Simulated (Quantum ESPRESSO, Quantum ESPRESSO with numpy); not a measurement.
## RbCl: polar coupling, polarons and model mobilities

Estimate the carrier mobilities of RbCl from masses, dielectric constants, phonons and deformation potentials.

Program: Quantum ESPRESSO 7.5. Level of theory: DFT PBEsol, scalar-relativistic, plane waves, PseudoDojo norm-conserving pseudopotentials. Results are calculated unless marked as measured.

The database entry behind the starting cell differs from later determinations by our own check (about 0.5 % short), so it need not match the best structure at ambient conditions.

## Step 1: Starting point

It takes space group Fm-3m (No. 225, cubic). The conventional cell has a = 6.548 Å, b = 6.548 Å, c = 6.548 Å, α = 90.00°, β = 90.00°, γ = 90.00°. Rb has 6 Cl at 3.27 Å nearest. Nearest to Cl lie 6 Rb at 3.27 Å. Farther neighbours and most contacts between anions are not listed.

## Step 2: Ground state

The self-consistent density of the unstrained cell, on which its band runs build.

Contents of scf.in:

```
 &control
    calculation='scf',
    prefix='x',
    outdir='./tmp',
    pseudo_dir='./pseudo',
    tprnfor=.true.,
    tstress=.true.,
 /
 &system
    ibrav=0,
    nat=2,
    ntyp=2,
    ecutwfc=58.0,
    occupations='fixed',
    nbnd=10,
 /
 &electrons
    conv_thr=1.0d-12,
    mixing_beta=0.7,
    electron_maxstep=100,
 /
ATOMIC_SPECIES
 Rb     85.4678  Rb.upf
 Cl     35.4500  Cl.upf
CELL_PARAMETERS angstrom
     0.000000000    3.274000000    3.274000000
     3.274000000    0.000000000    3.274000000
     3.274000000    3.274000000    0.000000000
ATOMIC_POSITIONS crystal
 Rb     0.000000000   0.000000000   0.000000000
 Cl     0.500000000   0.500000000   0.500000000
K_POINTS automatic
 6 6 6 0 0 0
```

Launch:

```bash
> OMP_NUM_THREADS=1 mpirun -n 4 pw.x -nk 4 -in scf.in > scf.out
```

The log of the run:

```text
Program PWSCF v.7.5

     This program is part of the open-source Quantum ESPRESSO suite
     for quantum simulation of materials; please cite
         "P. Giannozzi et al., J. Phys.:Condens. Matter 21 395502 (2009);
         "P. Giannozzi et al., J. Phys.:Condens. Matter 29 465901 (2017);
         "P. Giannozzi et al., J. Chem. Phys. 152 154105 (2020);
     in publications or presentations arising from this work. More details at

     Message from routine setup:
[...]
Total force =     0.000000     Total SCF correction =     0.000000

     Computing stress (Cartesian axis) and pressure

          total   stress  (Ry/bohr**3)                   (kbar)     P=       -0.49
  -0.00000336   0.00000000   0.00000000           -0.49        0.00        0.00
  -0.00000000  -0.00000336   0.00000000           -0.00       -0.49        0.00
   0.00000000   0.00000000  -0.00000336            0.00        0.00       -0.49

     Writing all to output data dir ./tmp/x.save/ :
     XML data file, charge density, pseudopotentials, collected wavefunctions

   JOB DONE.
[key lines of the parts left out:]
!    total energy              =     -87.09085336 Ry
convergence has been achieved in  11 iterations
```

Wall time 4.9 s (4 MPI ranks of Intel Xeon 6975P-C (Granite Rapids), shared host); peak memory 0.08 GiB; 18 s of CPU time.

This step gave:

```yaml
free_energy: -1184.9314 eV
energy_per_atom: -592.4657 eV
volume_per_atom: 35.09 Å³
pressure: -0.04900 GPa
gap_on_the_ground_state_mesh: 4.890 eV
```

At this level the gap is 4.89 eV on the k-mesh of the self-consistent run, which can miss the band edges.

## Step 3: Curvature at the band edges

Central differences along 13 directions give the curvature at each extremum. Two step lengths are used, which the caption names.

Contents of bands.in:

```
 &control
  verbosity = 'high'
    calculation='bands',
    prefix='x',
    outdir='./tmp',
    pseudo_dir='./pseudo',
 /
 &system
  nbnd = 16
    ibrav=0,
    nat=2,
    ntyp=2,
    ecutwfc=58.0,
    occupations='fixed',
 /
 &electrons
  diago_full_acc = .true.
  diago_thr_init = 1.0d-9
    conv_thr=1.0d-12,
    mixing_beta=0.7,
    electron_maxstep=100,
 /
ATOMIC_SPECIES
 Rb     85.4678  Rb.upf
 Cl     35.4500  Cl.upf
CELL_PARAMETERS angstrom
     0.000000000    3.274000000    3.274000000
     3.274000000    0.000000000    3.274000000
     3.274000000    3.274000000    0.000000000
ATOMIC_POSITIONS crystal
 Rb     0.000000000   0.000000000   0.000000000
 Cl     0.500000000   0.500000000   0.500000000
K_POINTS crystal
 106
   0.000000000  0.000000000  0.000000000 1
   0.000000000  0.004168586  0.004168586 1
   0.004168586  0.000000000  0.004168586 1
   0.004168586  0.004168586  0.000000000 1
   0.002947636  0.002947636  0.005895271 1
  -0.002947636  0.002947636  0.000000000 1
   0.002947636  0.005895271  0.002947636 1
  -0.002947636  0.000000000  0.002947636 1
      [... 98 more points cut here ...]
```

Launch:

```bash
> OMP_NUM_THREADS=1 mpirun -n 4 pw.x -nk 4 -in bands.in > bands.out
```

The log of the run:

```text
[banner, memory and clock lines left out]
Program PWSCF v.7.5

     Atomic positions and unit cell read from directory:
     ./tmp/x.save/

     Message from routine setup:
     using ibrav=0 with symmetry is DISCOURAGED, use correct ibrav instead

     G-vector sticks info

     bravais-lattice index     =            0
     lattice parameter (alat)  =       8.7497  a.u.
     unit-cell volume          =     473.6555 (a.u.)^3
     number of atoms/cell      =            2
     number of atomic types    =            2
     number of electrons       =        16.00
[...]
k = 0.0059-0.0000 0.0000 (  3527 PWs)   bands (ev):

   -22.7701 -10.9043  -6.8227  -6.8227  -6.8227   1.0768   1.0772   1.0772
[...]
k =-0.0000 0.0059 0.0000 (  3527 PWs)   bands (ev):

[...]
k =-0.0000-0.0000 0.0059 (  3527 PWs)   bands (ev):

[...]
[... levels at further points cut ...]
          k = 0.0128-0.0128-0.0128 (  3527 PWs)   bands (ev):

   -22.7700 -10.9045  -6.8228  -6.8228  -6.8226   1.0734   1.0759   1.0759
     5.9757   8.9792   8.9868   8.9868   9.9643   9.9643  13.0308  17.9072

     XML data file, pseudopotentials, collected wavefunctions
```

Elapsed: 20 s, on 4 MPI ranks; peak memory 0.08 GiB.

Numbers from this step:

```
gap                             : 4.890 eV
least direct gap at the extrema : 4.890 eV
```

Principal masses from central differences at 0.008 and 0.03 1/Å; none where several bands meet, where no mass tensor could be fitted or where the gap at the point is too small for a parabola; 0.04 and 0.08 1/Å away from Γ, extrapolated to zero step, since the plane-wave count jumps with k. Band extrema:

| band | point | k1 | k2 | k3 | valleys in the zone | degeneracy | E - E_VBM (eV) | direct gap there (eV) | m1 (m_e) | m2 (m_e) | m3 (m_e) | DOS mass of one valley (m_e) | conductivity mass (m_e) | non-parabolicity (1/eV) |
| --- | --- | --- | --- | --- | --- | --- | --- | --- | --- | --- | --- | --- | --- | --- |
| conduction | Γ | 0 | 0 | 0 | 1 | 1 | 4.89 | 4.89 | 0.416 | 0.416 | 0.416 | 0.416 | 0.416 | - |
| valence | Γ | 0 | 0 | 0 | 1 | 3 | 0 | 4.89 | - | - | - | - | - | - |

The refined gap is 4.890 eV, within a few meV of the value on the ground-state mesh. The valence top is threefold here, which spin–orbit coupling would split.

## Step 4: Deformation potentials

Levels of different cells share no zero. Differences between bands need none; single edges are taken against the potential at the nuclei and a deep semicore band.

This step: DFT PBEsol, scalar-relativistic, plane waves, PseudoDojo norm-conserving pseudopotentials (Quantum ESPRESSO with numpy post-processing).

This step gave:

- bulk modulus: 16.4 GPa
- conduction volume potential: -0.505 eV, from the deepest semicore band
- valence volume potential: 2.435 eV, from the deepest semicore band
- C11: 38.4 GPa
- C12: 5.3 GPa
- C44: 5.1 GPa
- shear deformation potential b: -0.466 eV (Bir-Pikus, valence band at Γ)
- shear deformation potential d: -0.745 eV (Bir-Pikus, valence band at Γ)
- effective acoustic potentials: 0.51, 2.72 eV, electrons and holes, as the scattering model takes them: the volume part, with a shear part where a uniaxial potential or b and d were obtained; below cubic symmetry the r.m.s. over the strain directions that were run, each counted once
- volume deformation potential of the gap: -2.94 eV, dE_gap/dlnV
- pressure coefficient of the gap: 179.4 meV/GPa

Central differences at +-0.01; hydro per unit volume strain; trig: xy = yz = xz; mean over a degenerate set; potential at the nuclei: smooth potential under a Gaussian of 0.2 Å, mean over atoms; neither reference gives absolute potentials. Deformation, by row:

| strain | band | point | kx (Å⁻¹) | ky (Å⁻¹) | kz (Å⁻¹) | dE/d(strain), from the electrostatic potential at the nuclei (eV) | the same from the deepest semicore band (eV) | lowest branch less the mean (eV) | highest branch less the mean (eV) |
| --- | --- | --- | --- | --- | --- | --- | --- | --- | --- |
| hydro | conduction | Γ | 0 | 0 | 0 | -1.665 | -0.505 | - | - |
| hydro | valence | Γ | 0 | 0 | 0 | 1.275 | 2.435 | 0 | 0 |
| zz | conduction | Γ | 0 | 0 | 0 | -1.66 | -0.5 | - | - |
| zz | valence | Γ | 0 | 0 | 0 | 1.274 | 2.435 | -0.931 | 0.466 |
| trig | conduction | Γ | 0 | 0 | 0 | -0.012 | -0.009 | - | - |
| trig | valence | Γ | 0 | 0 | 0 | 0.006 | 0.009 | -2.582 | 1.291 |

One per cent more volume, by uniform scaling, moves the gap of 4.89 eV by -29 meV.

## Step 5: Zone-centre phonons and dielectric response

The response to fields and displacements at Γ gives ε∞, the Born charges and the optical modes.

This step: DFT PBEsol, scalar-relativistic, plane waves, PseudoDojo norm-conserving pseudopotentials (Quantum ESPRESSO 7.5).

Contents of ph.in:

```
phonons
 &inputph
    prefix='x',
    outdir='./tmp',
    fildyn='g.dyn',
    tr2_ph=1.0d-16,
    epsil=.true.,
 /
0.000000000 0.000000000 0.000000000
```

scf.in is that of step 2.

Launch:

```bash
> OMP_NUM_THREADS=1 mpirun -n 4 ph.x -nk 4 -in ph.in > ph.out
```

The log of the run:

```text
[banner, memory and clock lines left out]
Program PHONON v.7.5

     ./tmp/x.save/

     IMPORTANT: XC functional enforced from input :
     Exchange-correlation= PBESOL
                           (   1   4  10   8   0   0   0)
     Any further DFT definition will be discarded
     Please, verify this is what you really want

     G-vector sticks info

     Reading collected, re-writing distributed wavefunctions in ./tmp/

     Number and degeneracy of irreps per q-point
       N         xq(1)         xq(2)         xq(3)   N irreps
[...]
freq (    1) =      -0.102607 [THz] =      -3.422611 [cm-1]
     freq (    2) =      -0.102607 [THz] =      -3.422611 [cm-1]
     freq (    3) =      -0.102607 [THz] =      -3.422611 [cm-1]
     freq (    4) =       3.360960 [THz] =     112.109546 [cm-1]
     freq (    5) =       3.360960 [THz] =     112.109546 [cm-1]
     freq (    6) =       3.360960 [THz] =     112.109546 [cm-1]
 **************************************************************************

     Mode symmetry, O_h (m-3m)  point group:

     freq (   1-   3) =         -3.4  [cm-1]   --> T_1u G_15  G_4- I
     freq (   4-   6) =        112.1  [cm-1]   --> T_1u G_15  G_4- I
```

The job ended after 53 s (4 MPI ranks; peak memory 0.31 GiB; 3.5 min of CPU time).

Numbers from this step:

- Γ frequencies: -3.42, -3.42, -3.42, 112.1, 112.1, 112.1 cm⁻¹ (negative: imaginary), no sum rule, no LO-TO term
- Γ symmetry: T_1u G_15 G_4- I, T_1u G_15 G_4- I, T_1u G_15 G_4- I, T_1u G_15 G_4- I, T_1u G_15 G_4- I, T_1u G_15 G_4- I

ε∞:

```
2.39 0.00 0.00
0.00 2.39 0.00
0.00 0.00 2.39
```

Born charge (rows field, columns displacement), before the sum rule (e), principal values of the symmetric part by kind of site:

| atom | atoms with these values | low | middle | high | mean |
| --- | --- | --- | --- | --- | --- |
| Rb1 | 1 | 1.17 | 1.17 | 1.17 | 1.17 |
| Cl2 | 1 | -1.17 | -1.17 | -1.17 | -1.17 |

In full for Cl2:

```
-1.17  0.00  0.00
 0.00 -1.17  0.00
 0.00  0.00 -1.17
```

Normalised displacements of the dynamical-matrix file; no sum rule. The modes at Γ (shares of kinetic energy by element, %):

| mode | frequency (cm⁻¹) | symmetry | Rb % | Cl % |
| --- | --- | --- | --- | --- |
| 1 | -3.4 | T_1u G_15 G_4- I | 71 | 29 |
| 2 | -3.4 | T_1u G_15 G_4- I | 71 | 29 |
| 3 | -3.4 | T_1u G_15 G_4- I | 71 | 29 |
| 4 | 112.1 | T_1u G_15 G_4- I | 29 | 71 |
| 5 | 112.1 | T_1u G_15 G_4- I | 29 | 71 |
| 6 | 112.1 | T_1u G_15 G_4- I | 29 | 71 |

Displacements in mode 5 (112.1 cm⁻¹), the largest set to 1:
```
Rb1  0.26 -0.35 -0.41
Cl2 -0.63  0.85  1.00
```

The ε∞ is isotropic, 2.39. Mean Born charge (rows field, columns displacement), before the sum rule: Rb1 1.17, Cl2 -1.17 e.

## Step 6: Modes, infrared intensities and the static constant

The dynamical matrix is diagonalised with the sum rule, and the modes' dipoles give the ionic part of the static constant.

Contents of dynmat.in:

```
 &input
    fildyn='g.dyn',
    asr='simple',
    fileig='dynmat.eig',
    lperm=.true.,
 /
```

Launch:

```bash
> dynmat.x -in dynmat.in > dynmat.out
```

The log of the run:

```text
[banner, memory and clock lines left out]
Program DYNMAT v.7.5

     Reading Dynamical Matrix from file g.dyn
     ...Force constants read
     ...epsilon and Z* read
     A direction for q was not specified:TO-LO splitting will be absent

     Polarizability (A^3 units)
     multiply by 0.683354 for Clausius-Mossotti correction
         7.764354    0.000000    0.000000
        -0.000000    7.764354    0.000000
         0.000000    0.000000    7.764354

     IR activities are in (D/A)^2/amu units

# mode   [cm-1]    [THz]      IR
    1     -0.00   -0.0000    0.0000
    2     -0.00   -0.0000    0.0000
    3     -0.00   -0.0000    0.0000
    4    112.06    3.3596    1.2521
    5    112.06    3.3596    1.2521
    6    112.06    3.3596    1.2521

Electronic dielectric permittivity tensor (relative, adimensional)
[...]
... with zone-center polar mode contributions
[...]
0.000000    5.419773    0.000000
         0.000000    0.000000    5.419773
```

Run time: 0.72 s. Hardware: 1 thread; peak memory 0.31 GiB.

Numbers from this step:

| Item | Value |
| --- | --- |
| frequencies | 0, 0, 0, 112.1, 112.1, 112.1 cm⁻¹ |

Unit eigenvectors of the mass-weighted matrix after the sum rule; no LO-TO term. Modes at Γ, with each element's share of the kinetic energy:

| mode | frequency (cm⁻¹) | symmetry | Rb % | Cl % |
| --- | --- | --- | --- | --- |
| 1 | 0.0 | T_1u G_15 G_4- I | 71 | 29 |
| 2 | 0.0 | T_1u G_15 G_4- I | 71 | 29 |
| 3 | 0.0 | T_1u G_15 G_4- I | 71 | 29 |
| 4 | 112.1 | T_1u G_15 G_4- I | 29 | 71 |
| 5 | 112.1 | T_1u G_15 G_4- I | 29 | 71 |
| 6 | 112.1 | T_1u G_15 G_4- I | 29 | 71 |

Each mode apart, no LO-TO term. Infrared lines, with heights relative to the strongest:

| position (cm⁻¹) | lines merged | label | IR intensity, relative |
| --- | --- | --- | --- |
| 112 | 3 | T_1u G_15 G_4- I | 100 |

ε₀ (ions relaxed, fixed cell):

```
5.42 0.00 0.00
0.00 5.42 0.00
0.00 0.00 5.42
```

The highest mode in this list at Γ, 112.1 cm⁻¹, is mostly motion of Cl (71 % of the kinetic energy). The infrared spectrum is led by the line at 112 cm⁻¹ (T_1u G_15 G_4- I).

## Step 7: Zone-centre modes with the field of longitudinal waves

Contents of dynmat.in:

```
 &input
    fildyn='g.dyn',
    asr='simple',
    fileig='dynmat.eig',
    q(1)=1.0,
    q(2)=0.0,
    q(3)=0.0,
 /
```

Launch:

```bash
> dynmat.x -in dynmat.in > dynmat.out
```

The log of the run:

```text
[banner, memory and clock lines left out]
Program DYNMAT v.7.5

     Reading Dynamical Matrix from file g.dyn
     ...Force constants read
     ...epsilon and Z* read

     Polarizability (A^3 units)
     multiply by 0.683354 for Clausius-Mossotti correction
         7.764354    0.000000    0.000000
        -0.000000    7.764354    0.000000
         0.000000    0.000000    7.764354

     IR activities are in (D/A)^2/amu units

# mode   [cm-1]    [THz]      IR
    1     -0.00   -0.0000    0.0000
    2     -0.00   -0.0000    0.0000
    3      0.00    0.0000    0.0000
    4    112.06    3.3596    1.2521
    5    112.06    3.3596    1.2521
    6    168.75    5.0590    1.2521
```

The job ended after 0.79 s (1 thread; peak memory 0.31 GiB).

This step gave:

```
frequencies : 0, 0, 0, 112.1, 112.1, 168.8 cm⁻¹
```

## Step 8: Models fed with these numbers

The masses and dielectric data now enter closed formulas: Feynman's polaron for polar coupling.

This step: DFT PBEsol, scalar-relativistic, plane waves, PseudoDojo norm-conserving pseudopotentials (Quantum ESPRESSO with numpy post-processing).

Isotropic Froehlich model, one effective LO mode; binding, v, w, mass and radius near 0 K, while the mobility takes v and w at 300 K. Polarons, by row:

| carrier | Froehlich alpha | alpha hw (meV) | Feynman binding energy (meV) | v | w | model mass v²/w² (band masses) | radius (Å) | Hellwarth mobility at 300 K (cm²/Vs) |
| --- | --- | --- | --- | --- | --- | --- | --- | --- |
| electron | 3.85 | 80.5 | 85.9 | 3.59 | 2.34 | 2.36 | 25.2 | 12 |
| hole | 12.6 | 264 | 416 | 20.9 | 1.11 | 354 | 2.42 | 0.0466 |

Polar modes alone. Table of electron mobility, Hellwarth polaron by temperature:

| temperature (K) | electron mobility, Hellwarth polaron (cm²/Vs) |
| --- | --- |
| 100 | 33.7 |
| 150 | 19.2 |
| 200 | 15 |
| 300 | 12 |
| 400 | 10.7 |
| 500 | 9.89 |
| 700 | 8.86 |

Polar modes alone. Table of hole mobility, Hellwarth polaron by temperature:

| temperature (K) | hole mobility, Hellwarth polaron (cm²/Vs) |
| --- | --- |
| 100 | 0.986 |
| 150 | 0.194 |
| 200 | 0.082 |
| 300 | 0.0466 |
| 400 | 0.0466 |
| 500 | 0.0529 |
| 700 | 0.068 |

Formulas: α = (e²/4πε₀ħ)(1/ε∞ − 1/ε₀)√(m/2ħω) with the density-of-states mass of one valley; Feynman's variational v and w at temperature (Ōsaka), with Hellwarth's mobility on the conductivity mass; acoustic rate ∝ D² kT g(E)/C; Brooks–Herring impurities; elastic rates added at each energy, and the polar term solved with its in-scattering on Rode's ladder of energies E ± ħω; hydrogenic level 13.6 eV · m/ε₀² on the conductivity mass.

The models took:

| Item | Value |
| --- | --- |
| masses from | DFT PBEsol, scalar-relativistic, plane waves, PseudoDojo norm-conserving pseudopotentials  |
| coupling from | DFT PBEsol, scalar-relativistic, plane waves, PseudoDojo norm-conserving pseudopotentials  |
| ε∞ | 2.39  |
| ε static | 5.42  |
| LO energy | 20.92 meV, effective (Hellwarth-Biaggio B) |
| longitudinal modulus | 29.2 GPa |
| potential reference | deepest semicore band  |
| electron DOS mass | 0.416 m_e, one valley and band |
| electron conductivity mass | 0.416 m_e |
| electron valleys or bands | 1  |
| hole DOS mass | 4.47 m_e, one valley and band |
| hole conductivity mass | 3.26 m_e |
| hole valleys or bands | 3  |

## Step 9: Summary of results

```json
{"electron polaron": "α = 3.85, binding 85.9 meV, Hellwarth mobility (polar modes) 12 cm²/Vs at 300 K", "hole polaron": "α = 12.6, binding 416 meV, Hellwarth mobility (polar modes) 0.0466 cm²/Vs at 300 K"}
```

What this shows: The electron couples with intermediate strength. The hole couples strongly (α over 6): the continuum model fails near the lattice spacing, and a small polaron is likely. No relaxation-time mobility is given for the electron: its polar coupling is too strong for a scattering picture. No relaxation-time mobility is given for the hole: its polar coupling is too strong for a scattering picture. The continuum model cannot tell whether a carrier traps itself on a few atoms, as holes do in many halides and oxides. The polaron radius of the hole lies under the size of the cell, where the continuum picture fails. These are closed-form models on parabolic, isotropic bands, good for trends. They leave out intervalley, optical deformation and piezoelectric scattering, so where polar coupling is weak the mobilities can be several times too high, for holes up to ten times. Semilocal functionals usually give gaps that are too small, and light masses that are too light along with them. Spin–orbit coupling is left out, which can shift and split bands of the heavier elements.

[Launcher and loader lines and one remark on files are left out of these logs.]

[Logs are printed without paths, hosts, clocks, repeated set-up lines and the standing remarks that a program may print on its own settings, such as how far it seeks lower states.]

[Hosts, paths, dates, database ids (printed as entryN), source tags and the programs' standing remarks are cut or masked in the printed files.]
